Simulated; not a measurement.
**Charge state +1 of Zr_Be in BeH2 (Ibam)**

How does the lattice of BeH2 (Ibam) respond to Zr_Be at charge +1, and which states lie at the filling edge? The model is a cell of 72 host atoms with 1 Be taken out and 1 Zr put in.

Program: an electronic-structure code. Level of theory: plane-wave PAW DFT, PBEsol; relaxation and single points of a defect supercell at fixed charge in a uniform background. Results are calculated unless marked as measured.

## (1) Starting point

The cell holds 72 atoms: 23 Be, 1 Zr and 48 H. Its edges and angles: a = 11.555 Å, b = 8.530 Å, c = 9.625 Å, α = 78.8°, β = 46.4°, γ = 54.8°. It derives from BeH2 (space group Ibam). Nearest the centre at fractional (0.125, 0.625, 0.875): Zr5 at 0.00 Å, H37 at 1.44 Å, H65 at 1.44 Å, H33 at 1.44 Å, H28 at 1.44 Å, Be10 at 2.44 Å, Be21 at 2.44 Å, Be20 at 2.44 Å. The cell carries charge +1.

The host's dielectric constants go in as inputs: (3.63, 3.74, 3.59) for the electrons alone, (4.37, 5.16, 5.26) with the ions, computed on the host (DFPT, PBEsol).

The cell's shortest repeat is 8.0 Å.

The total moment is held at 1 μB.

## (2) Relaxation, PBEsol

Random displacements of about 0.08 Å break the site symmetry at the start, so that the relaxation can reach a distorted minimum if there is one. Forces are taken at the zone centre alone. The cell holds 1 electron fewer than the neutral one, with a uniform background that keeps it neutral on the whole. The electron count is odd, so at least one spin is unpaired; this run locks the moment at 1 μB.

File qp1_M1.relax/input.yaml:

```yaml
crystal:
  lattice:
    - [0.0, 8.75735956, 7.53777216]
    - [3.99332615, 0.0, 7.53777216]
    - [3.99332615, 8.75735956, 0.0]
  atoms:
    - { symbol: Be, position: [0.125, 0.625, 0.375] }
    - { symbol: Be, position: [0.375, 0.875, 0.625] }
    - { symbol: Be, position: [0.625, 0.125, 0.875] }
    - { symbol: Be, position: [0.875, 0.375, 0.125] }
    - { symbol: Zr, position: [0.125, 0.625, 0.875] }
    - { symbol: Be, position: [0.375, 0.875, 0.125] }
    - { symbol: Be, position: [0.625, 0.125, 0.375] }
    - { symbol: Be, position: [0.875, 0.375, 0.625] }
    - { symbol: Be, position: [0.02468412, 0.47531588, 0.64340938] }
    - { symbol: Be, position: [0.27468412, 0.72531588, 0.89340938] }
    - { symbol: Be, position: [0.52468412, 0.97531588, 0.14340938] }
    - { symbol: Be, position: [0.77468412, 0.22531588, 0.39340938] }
    - { symbol: Be, position: [0.14340938, 0.35659062, 0.02468412] }
    - { symbol: Be, position: [0.39340938, 0.60659062, 0.27468412] }
    - { symbol: Be, position: [0.64340938, 0.85659062, 0.52468412] }
    - { symbol: Be, position: [0.89340938, 0.10659062, 0.77468412] }
    - { symbol: Be, position: [0.10659062, 0.89340938, 0.22531588] }
    - { symbol: Be, position: [0.35659062, 0.14340938, 0.47531588] }
    - { symbol: Be, position: [0.60659062, 0.39340938, 0.72531588] }
    - { symbol: Be, position: [0.85659062, 0.64340938, 0.97531588] }
    - { symbol: Be, position: [0.22531588, 0.77468412, 0.60659062] }
    - { symbol: Be, position: [0.47531588, 0.02468412, 0.85659062] }
    - { symbol: Be, position: [0.72531588, 0.27468412, 0.10659062] }
    - { symbol: Be, position: [0.97531588, 0.52468412, 0.35659062] }
    - { symbol: H, position: [0.16190418, 0.99209117, 0.24854513] }
    - { symbol: H, position: [0.41190418, 0.24209117, 0.49854513] }
    - { symbol: H, position: [0.66190418, 0.49209117, 0.74854513] }
    - { symbol: H, position: [0.91190418, 0.74209117, 0.99854513] }
    - { symbol: H, position: [0.00790883, 0.83809582, 0.40254049] }
    - { symbol: H, position: [0.25790883, 0.08809582, 0.65254049] }
    - { symbol: H, position: [0.50790883, 0.33809582, 0.90254049] }
    - { symbol: H, position: [0.75790883, 0.58809582, 0.15254049] }
    - { symbol: H, position: [0.24854513, 0.59745951, 0.66190418] }
    - { symbol: H, position: [0.49854513, 0.84745951, 0.91190418] }
    - { symbol: H, position: [0.74854513, 0.09745951, 0.16190418] }
    - { symbol: H, position: [0.99854513, 0.34745951, 0.41190418] }
    - { symbol: H, position: [0.09745951, 0.74854513, 0.99209117] }
    - { symbol: H, position: [0.34745951, 0.99854513, 0.24209117] }
    - { symbol: H, position: [0.59745951, 0.24854513, 0.49209117] }
    - { symbol: H, position: [0.84745951, 0.49854513, 0.74209117] }
    - { symbol: H, position: [0.21958051, 0.78041949, 0.46069034] }
    - { symbol: H, position: [0.46958051, 0.03041949, 0.71069034] }
    - { symbol: H, position: [0.71958051, 0.28041949, 0.96069034] }
    - { symbol: H, position: [0.96958051, 0.53041949, 0.21069034] }
    - { symbol: H, position: [0.21069034, 0.28930966, 0.46958051] }
    - { symbol: H, position: [0.46069034, 0.53930966, 0.71958051] }
    - { symbol: H, position: [0.71069034, 0.78930966, 0.96958051] }
    - { symbol: H, position: [0.96069034, 0.03930966, 0.21958051] }
    - { symbol: H, position: [0.03041949, 0.46958051, 0.78930966] }
    - { symbol: H, position: [0.28041949, 0.71958051, 0.03930966] }
    - { symbol: H, position: [0.53041949, 0.96958051, 0.28930966] }
    - { symbol: H, position: [0.78041949, 0.21958051, 0.53930966] }
    - { symbol: H, position: [0.03930966, 0.96069034, 0.78041949] }
    - { symbol: H, position: [0.28930966, 0.21069034, 0.03041949] }
    - { symbol: H, position: [0.53930966, 0.46069034, 0.28041949] }
    - { symbol: H, position: [0.78930966, 0.71069034, 0.53041949] }
    - { symbol: H, position: [0.15254049, 0.50145487, 0.25790883] }
    - { symbol: H, position: [0.40254049, 0.75145487, 0.50790883] }
    - { symbol: H, position: [0.65254049, 0.00145487, 0.75790883] }
    - { symbol: H, position: [0.90254049, 0.25145487, 0.00790883] }
    - { symbol: H, position: [0.00145487, 0.65254049, 0.58809582] }
    - { symbol: H, position: [0.25145487, 0.90254049, 0.83809582] }
    - { symbol: H, position: [0.50145487, 0.15254049, 0.08809582] }
    - { symbol: H, position: [0.75145487, 0.40254049, 0.33809582] }
    - { symbol: H, position: [0.24209117, 0.41190418, 0.84745951] }
    - { symbol: H, position: [0.49209117, 0.66190418, 0.09745951] }
    - { symbol: H, position: [0.74209117, 0.91190418, 0.34745951] }
    - { symbol: H, position: [0.99209117, 0.16190418, 0.59745951] }
    - { symbol: H, position: [0.08809582, 0.25790883, 0.00145487] }
    - { symbol: H, position: [0.33809582, 0.50790883, 0.25145487] }
    - { symbol: H, position: [0.58809582, 0.75790883, 0.50145487] }
    - { symbol: H, position: [0.83809582, 0.00790883, 0.75145487] }
  host:
    repeats: [1, 1, 1]
    atoms:
      - { symbol: Be, position: [0.125, 0.625, 0.375] }
      - { symbol: Be, position: [0.375, 0.875, 0.625] }
      # ... 70 more atoms of the perfect host
total_charge: 1
basis:
  ecutwfc: 420
  xc_grid: 2
hamiltonian:
  xc: pbesol
kpoints:
  mp_grid: { grid: [1, 1, 1] }
magnetization:
  spin_polarized: true
  initial_magnetization: 1
  spin_locking: { lock_magnetization: hard }
scf:
  occupations: { method: fixed }
  max_iter: 80
output:
  forces: true
  charged_corrections:
    epsilon: [3.63, 3.74, 3.59]
    static_epsilon: [4.37, 5.16, 5.26]
    defect_position: [0.125, 0.625, 0.875]
relax:
  f_tol: 0.02
  max_steps: 80
  random_displacement: { amplitude: 0.08, seed: 4189 }
checkpoint:
  write: "../qp1_M1.relax.run"
  compress: false
  write_wavefunctions: true
  write_every: 100000
```

On the command line:

```bash
$ dft run input.yaml --threads 2 --pin off --max-ram 3768MiB --backend cpu --events-out ev --progress --plain --runs-dir out
```

Numbers of over 12 decimals in the logs are rounded to 6 here.

The log of the run:

```text
[... repeated set-up lines and file paths are left out, and long positions are rounded to six places ...]
Engine: dft, aarch64-unknown-linux-gnu
Pseudopotentials: kind: paw
Pseudopotential: Be, paw, valence charge 2, recommended cutoff 420 eV (normal), Be.paw
Pseudopotential: Zr, paw, valence charge 12, recommended cutoff 420 eV (normal), Zr.paw
Pseudopotential: H, paw, valence charge 1, recommended cutoff 420 eV (normal), H.paw
Functional definition: PBEsol
  exchange = pbesol_x
  correlation = pbesol_c
Crystal: 72 atoms, lattice volume = 527.207 Å³
Basis set: ecut = 420 eV, 10305 PW (Γ), exchange–correlation on 160×120×144 points (8 copies of the dense FFT grid, shifted against one another)
Bands: 125, of which v1, the nominal top of the filled ones, is band 53 counted from 1 (52 counted from 0)
Symmetry: 1 space group operations
k-points: 1
Non-local potential: Be, projectors of the file, l = 0: 2, l = 1: 2, l = 2: 1
Non-local potential: Zr, projectors of the file, l = 0: 3, l = 1: 2, l = 2: 2, l = 3: 2
Non-local potential: H, projectors of the file, l = 0: 2, l = 1: 1
PAW form: soft (Blöchl's): semilocal exchange-correlation on the pseudo side does not see the compensation charge
PAW frozen core: Be, regenerated for the run's functional, and the local potential with it (the file was generated under x = pbe(κ = 0.804, μ = 0.219515), c = pbe(β = 0.066725))
PAW frozen core: Zr, regenerated for the run's functional, and the local potential with it (the file was generated under x = pbe(κ = 0.804, μ = 0.219515), c = pbe(β = 0.066725))
PAW one-centre angular grid: Be, 110 points (default); XC on 64 Gauss nodes
PAW one-centre angular grid: Zr, 590 points (default); XC on 64 Gauss nodes
PAW one-centre angular grid: H, 110 points (default); XC on 64 Gauss nodes
Initial density: superposition of atomic densities (chi_scale 0.1, normalization cell, long waves kept (reshape's long-wave potential 0.07 eV rms))
Starting moments: Σ|m| = 1 μB on 72 of 72 sites
Initial wavefunctions: pseudopotential atomic-orbital guess
Functional: x = pbesol(κ = 0.804, μ = 0.123457), c = pbesol(β = 0.046)
SCF iter   1: F=—  HF=-6963.880931 eV  |F-HF|=—  |Δ(HF+E_count)|=         —  Δρ=4.70e-2 (↑4.70e-2 ↓4.68e-2)  dr2=4.10e1  dr2_m=1.40e-1  M=1.000 μB ∫|m|=1.019 μB  β_m=0.30  ethr=3.10e-3  ⟨swp⟩=5.0  Hψ=880  notcnv=0  defer=138
preconditioner: auto → Resta (q_TF=auto, 2.085 Å⁻¹)  ε∞=2.6  [insulator: Δε(μ)=0.577 eV  Ē_g=12.423 eV  n_scr=78 (ndim 8)  ℏωp=15.9 eV  f_vac=0.000  ε∞_Penn≈2.6]
spin=Collinear: Resta preconditioning applied to the charge; magnetization (m = ρ↑ − ρ↓) channel mixes plain (no charge-response kernel on spin).
SCF iter   2: F=—  HF=-6956.430057 eV  |F-HF|=—  |Δ(HF+E_count)|=    7.45e0  Δρ=3.28e-2 (↑3.25e-2 ↓3.28e-2)  dr2=2.01e1  dr2_m=7.02e-2  M=1.000 μB ∫|m|=1.020 μB  β_m=0.65  ethr=3.10e-3  ⟨swp⟩=2.0  Hψ=346  notcnv=0  defer=136
SCF iter   3: F=—  HF=-6949.512232 eV  |F-HF|=—  |Δ(HF+E_count)|=    6.92e0  Δρ=3.41e-3 (↑3.41e-3 ↓2.86e-3)  dr2=3.35e-1  dr2_m=2.35e-3  M=1.000 μB ∫|m|=1.069 μB  β_m=0.61  ethr=3.10e-3  ⟨swp⟩=2.0  Hψ=225  notcnv=0  defer=141
SCF iter   4: F=—  HF=-6949.478073 eV  |F-HF|=—  |Δ(HF+E_count)|=   3.42e-2  Δρ=1.59e-3 (↑1.59e-3 ↓1.52e-3)  dr2=3.38e-2  dr2_m=1.77e-4  M=1.000 μB ∫|m|=1.079 μB  β_m=0.80  ethr=3.19e-4  ⟨swp⟩=3.0  Hψ=375  notcnv=0  defer=141
SCF iter   5: F=—  HF=-6949.505177 eV  |F-HF|=—  |Δ(HF+E_count)|=   2.71e-2  Δρ=2.88e-4 (↑2.86e-4 ↓2.88e-4)  dr2=1.69e-3  dr2_m=2.67e-5  M=1.000 μB ∫|m|=1.085 μB  β_m=0.78  ethr=3.22e-5  ⟨swp⟩=2.0  Hψ=217  notcnv=0  defer=141
SCF iter   6: F=—  HF=-6949.506169 eV  |F-HF|=—  |Δ(HF+E_count)|=   9.92e-4  Δρ=7.38e-5 (↑7.21e-5 ↓7.38e-5)  dr2=9.40e-5  dr2_m=2.02e-6  M=1.000 μB ∫|m|=1.086 μB  β_m=0.88  ethr=1.61e-6  ⟨swp⟩=2.0  Hψ=286  notcnv=0  defer=141
SCF iter   7: F=—  HF=-6949.506318 eV  |F-HF|=—  |Δ(HF+E_count)|=   1.49e-4  Δρ=1.58e-5 (↑1.58e-5 ↓1.40e-5)  dr2=5.06e-6  dr2_m=7.66e-8  M=1.000 μB ∫|m|=1.087 μB  β_m=0.91  ethr=9.52e-9  ⟨swp⟩=4.0  Hψ=573  notcnv=0
SCF iter   8: F=-6949.506326 eV  HF=-6949.506326 eV  |F-HF|=1.65e-7  |Δ(HF+E_count)|=   7.73e-6  Δρ=3.57e-6 (↑3.57e-6 ↓3.12e-6)  dr2=2.71e-7  dr2_m=4.04e-9  M=1.000 μB ∫|m|=1.087 μB  ethr=4.82e-9  ⟨swp⟩=3.0  Hψ=466  notcnv=0
SCF 1 converged in 8 iterations: F = -6949.506326 eV  dr2 = 2.71e-7
  greatest PAW one-centre occupation: 0.998 electrons in one spin orbital (limit 2), on the Zr atom at site 4 (counted from 0), in its partial waves of l = 0
relax step   1: F+E_penalty+E_count = -6949.50632617 eV  Δ(F+E_penalty+E_count) = +0.000e0 eV  max|allowed force component| = 8.319e0 eV/Å  Δτ_max = 0.0000 Å  (8 SCF iters, dr2 threshold 1.00e-5 eV, accepted)
[... the SCF cycles and remarks between the steps are left out from here to the last step ...]
relax step   2: F+E_penalty+E_count = -6956.12541976 eV  Δ(F+E_penalty+E_count) = -6.619e0 eV  max|allowed force component| = 3.582e0 eV/Å  Δτ_max = 0.1949 Å  (6 SCF iters, dr2 threshold 1.00e-4 eV, accepted)
relax step   3: F+E_penalty+E_count = -6959.33931393 eV  Δ(F+E_penalty+E_count) = -3.214e0 eV  max|allowed force component| = 1.069e0 eV/Å  Δτ_max = 0.1916 Å  (6 SCF iters, dr2 threshold 1.00e-4 eV, accepted)
relax step   4: F+E_penalty+E_count = -6960.28193001 eV  Δ(F+E_penalty+E_count) = -9.426e-1 eV  max|allowed force component| = 1.864e-1 eV/Å  Δτ_max = 0.1946 Å  (6 SCF iters, dr2 threshold 1.00e-4 eV, accepted)
relax step   5: F+E_penalty+E_count = -6960.47740785 eV  Δ(F+E_penalty+E_count) = -1.955e-1 eV  max|allowed force component| = 1.476e-1 eV/Å  Δτ_max = 0.2000 Å  (7 SCF iters, dr2 threshold 2.17e-6 eV, accepted)
relax step   6: F+E_penalty+E_count = -6960.56883506 eV  Δ(F+E_penalty+E_count) = -9.143e-2 eV  max|allowed force component| = 2.283e-1 eV/Å  Δτ_max = 0.1928 Å  (7 SCF iters, dr2 threshold 1.36e-6 eV, accepted)
relax step   7: F+E_penalty+E_count = -6960.67374359 eV  Δ(F+E_penalty+E_count) = -1.049e-1 eV  max|allowed force component| = 3.031e-1 eV/Å  Δτ_max = 0.2000 Å  (6 SCF iters, dr2 threshold 3.27e-5 eV, accepted)
relax step   8: F+E_penalty+E_count = -6960.70216840 eV  Δ(F+E_penalty+E_count) = -2.842e-2 eV  max|allowed force component| = 1.405e-1 eV/Å  Δτ_max = 0.0898 Å  (5 SCF iters, dr2 threshold 9.19e-5 eV, accepted)
relax step   9: F+E_penalty+E_count = -6960.70864759 eV  Δ(F+E_penalty+E_count) = -6.479e-3 eV  max|allowed force component| = 3.029e-2 eV/Å  Δτ_max = 0.0636 Å  (6 SCF iters, dr2 threshold 4.24e-6 eV, accepted)
relax step  10: F+E_penalty+E_count = -6960.71085961 eV  Δ(F+E_penalty+E_count) = -2.212e-3 eV  max|allowed force component| = 2.131e-2 eV/Å  Δτ_max = 0.0221 Å  (6 SCF iters, accepted)
SCF iter   1: F=—  HF=-6960.711907 eV  |F-HF|=—  |Δ(HF+E_count)|=         —  Δρ=4.14e-4 (↑4.00e-4 ↓4.14e-4)  dr2=2.31e-3  dr2_m=1.11e-5  M=1.000 μB ∫|m|=1.137 μB  β_m=0.30  ethr=2.02e-5  ⟨swp⟩=4.5  Hψ=495  notcnv=0  defer=141
SCF iter   2: F=—  HF=-6960.711598 eV  |F-HF|=—  |Δ(HF+E_count)|=   3.09e-4  Δρ=2.92e-4 (↑2.82e-4 ↓2.92e-4)  dr2=1.10e-3  dr2_m=6.27e-6  M=1.000 μB ∫|m|=1.137 μB  β_m=0.64  ethr=2.20e-6  ⟨swp⟩=1.0  Hψ=266  notcnv=0  defer=141
SCF iter   3: F=—  HF=-6960.711332 eV  |F-HF|=—  |Δ(HF+E_count)|=   2.66e-4  Δρ=2.79e-5 (↑2.79e-5 ↓2.44e-5)  dr2=2.28e-5  dr2_m=2.14e-7  M=1.000 μB ∫|m|=1.137 μB  β_m=0.60  ethr=1.04e-6  ⟨swp⟩=2.5  Hψ=214  notcnv=0  defer=134
SCF iter   4: F=—  HF=-6960.711388 eV  |F-HF|=—  |Δ(HF+E_count)|=   5.60e-5  Δρ=6.75e-6 (↑6.75e-6 ↓6.17e-6)  dr2=9.34e-7  dr2_m=2.23e-8  M=1.000 μB ∫|m|=1.137 μB  β_m=0.70  ethr=2.17e-8  ⟨swp⟩=2.0  Hψ=219  notcnv=0  defer=134
iter 5 did not close the SCF: its close was put off for a magnetic moment that had not settled (scf_convergence_deferred on its scf_iter line)
SCF iter   5: F=-6960.711388 eV  HF=-6960.711388 eV  |F-HF|=2.26e-8  |Δ(HF+E_count)|=   7.57e-8  Δρ=1.66e-6 (↑1.66e-6 ↓1.61e-6)  dr2=4.36e-8  dr2_m=1.37e-9  M=1.000 μB ∫|m|=1.137 μB  β_m=0.82  ethr=9.52e-11  ⟨swp⟩=4.0  Hψ=522  notcnv=0
SCF iter   6: F=-6960.711388 eV  HF=-6960.711388 eV  |F-HF|=1.61e-9  |Δ(HF+E_count)|=   2.80e-8  Δρ=3.00e-7 (↑3.00e-7 ↓2.87e-7)  dr2=1.61e-9  dr2_m=3.56e-11  M=1.000 μB ∫|m|=1.137 μB  ethr=4.15e-11  ⟨swp⟩=2.0  Hψ=460  notcnv=0
SCF 11 converged in 6 iterations: F = -6960.711388 eV  dr2 = 1.61e-9
relax step  11: F+E_penalty+E_count = -6960.71138811 eV  Δ(F+E_penalty+E_count) = -5.285e-4 eV  max|allowed force component| = 4.449e-3 eV/Å  Δτ_max = 0.0104 Å  (6 SCF iters, accepted)
NSCF: frozen V_eff on 1 k-points
the band table was solved once a step of the walk had ended and its energy, with any forces and stress, was formed, with the checks that follow a solve (1666 applications of the Hamiltonian). They found nothing against the state; [...]
SCF converged after 6 iterations
Stability checked in part: among states of this total moment the steps that led to this state did not find it unstable. No probe was made; neither looks for a lower state of another moment (fixed_total_moment; see scf.lower_state_search)
Magnetization: 1.0000 μB (53.0000 up, 52.0000 down)
Absolute magnetization: 1.1388 μB (∫|ρ↑−ρ↓|, with the PAW one-centre terms)
Spin contamination: 0.0031 ħ² per cell (⟨S²⟩ above its minimum at these occupations)
Per-site moments (μB) at R_I (Å): [(0.000248772, 0.588810), (0.000608421, 0.590819), (0.00025097, 0.588824), [... 69 left out ...]
Free energy (F): -6960.711388 eV
Harris-Foulkes:  -6960.711388 eV  (|F-HF|=1.61e-9)
Internal energy: -6960.711388 eV  (E = F + TS)
E sigma→0 (E₀):  -6960.711388 eV
Fermi energy:    2.175242 (↑ 2.175242, ↓ 0.049370) eV
--- Per-component energies (eV) ---
  E_band       = -514.264145
  E_kinetic    = 1445.476283
  E_local      = -2283.253704  (includes V_loc(G=0)·N_el)
  E_nonlocal   = 260.504276
  E_hartree    = 702.528863
  E_xc         = -1018.009211
  E_vxc        = -1197.945431  (∫ρ·V_xc dr)
  E_paw        = -4240.834411  (= ΣΔE_a)
  E_vpaw       = -144.041821  (= ΣTr[D̂ρ^β])
  E_aug_tail   = -0.061295  (compensation charges beyond the density's cutoff)
  E_ewald      = -1827.447130
  E_core_change = 0.384941  (= ΣΔE_core)
  E_smearing   = -0.000000  (= −TS)
  E_closure    = 0.000000  (closes the sum)
  E_deformation_potential = 9.806241  (in the stress; not in F)
  Σ components = -6960.711388   (vs F -6960.711388, Δ=0.00e0)
--- Forces (eV/Å), atoms counted from 1 ---
  atom   1  Be     0.00004318     0.00021344    -0.00184409
  atom   2  Be     0.00179116    -0.00119877     0.00382092
  [... 2 atoms left out ...]
  atom   5  Zr    -0.00066273     0.00040299    -0.00233489
  [... 4 atoms left out ...]
  atom  10  Be    -0.00011814    -0.00412176     0.00257451
  [... 2 atoms left out ...]
  atom  13  Be     0.00106368    -0.00012325     0.00011273
  [... 6 atoms left out ...]
  atom  20  Be    -0.00099403     0.00444921    -0.00284447
  atom  21  Be    -0.00011754     0.00072602     0.00069337
  [... 6 atoms left out ...]
  atom  28  H     -0.00091113     0.00218272     0.00221955
  [... 4 atoms left out ...]
  atom  33  H     -0.00059776    -0.00032173    -0.00043563
  [... 3 atoms left out ...]
  atom  37  H     -0.00131313    -0.00106353    -0.00124682
  [... 15 atoms left out ...]
  atom  53  H     -0.00024003    -0.00033489     0.00069026
  [... 11 atoms left out ...]
  atom  65  H     -0.00145994     0.00071044     0.00007860
  [... 7 atoms left out ...]
  max |Σ_I F_I| component: 5.01e-6 eV/Å
--- Charged-cell corrections in eV (Makov–Payne, q = +1.000 e, ε = [4.370, 5.160, 5.260]) ---
  F (periodic)     = -6960.711388  (uncorrected; the corrections below are reported, never added to it)
  E_corr1          = +0.519439  (monopole, q²α_M/2ε̄L, of the cell on which ε is isotropic)
  F Makov-Payne    = -6960.191949  (F + E_corr1; no measured alignment; for a localised charge, not one spread in a band: unchecked)
  no potential alignment in this run, which stands beside a crystal: run the host's input off dft write-host-input, and read the two finished runs by dft place-levels (neither reads a slab, a wire or a sheet, whose cell leaves a vacuum)
--- Band table (eV) ---
  k-point 0 ↑: bands = ["-47.0572", "-25.2531", "-25.2319", "-25.1473", [... 117 left out ...] "12.7202", "12.8598", "13.1486", "13.2060"]
  k-point 0 ↓: bands = ["-46.7421", "-25.0470", "-24.8779", "-24.5739", [... 117 left out ...] "12.7496", "12.8894", "13.1710", "13.2214"]
--- Relaxed structure (11 steps of the walk, 11 accepted, 0 SCFs on fresh bases) ---
  F+E_penalty+E_count = -6960.71138811 eV   max|allowed force component| = 4.449e-3 eV/Å
  atoms:
    - { symbol: Be, position: [0.128703, 0.625925, 0.373354] }
    - { symbol: Be, position: [0.377688, 0.880629, 0.627346] }
    [... 2 atoms left out ...]
    - { symbol: Zr, position: [0.061263, 0.688789, 0.939369] }
    [... 4 atoms left out ...]
    - { symbol: Be, position: [0.276761, 0.750245, 0.915001] }
    [... 2 atoms left out ...]
    - { symbol: Be, position: [0.158401, 0.333779, 0.003417] }
    [... 6 atoms left out ...]
    - { symbol: Be, position: [0.808748, 0.664100, 1.000864] }
    - { symbol: Be, position: [0.255178, 0.752775, 0.584381] }
    [... 6 atoms left out ...]
    - { symbol: H, position: [0.809775, 0.822695, 1.028780] }
    [... 4 atoms left out ...]
    - { symbol: H, position: [0.283353, 0.573877, 0.643349] }
    [... 3 atoms left out ...]
    - { symbol: H, position: [0.088881, 0.778775, 1.073508] }
    [... 15 atoms left out ...]
    - { symbol: H, position: [0.040251, 0.907718, 0.783069] }
    [... 11 atoms left out ...]
    - { symbol: H, position: [0.249850, 0.392806, 0.824497] }
    [... 7 atoms left out ...]
```

The job ended after 63 s (2 threads of Arm Neoverse V2, shared host; peak memory 0.85 GiB).

[end of part 1 of 2]

[Logs are printed without paths, hosts, clocks, repeated set-up lines and the standing remarks that a program may print on its own settings, such as how far it seeks lower states.]

[Hosts, paths, dates, database ids (printed as entryN), source tags and the programs' standing remarks are cut or masked in the printed files.]

[A defect's name tells the site on which it was built; relaxed atoms can leave that site.]

[For some hosts the program warned that the k-mesh of the response run may be too coarse for force constants and the static dielectric constant; such warnings are not shown here.]
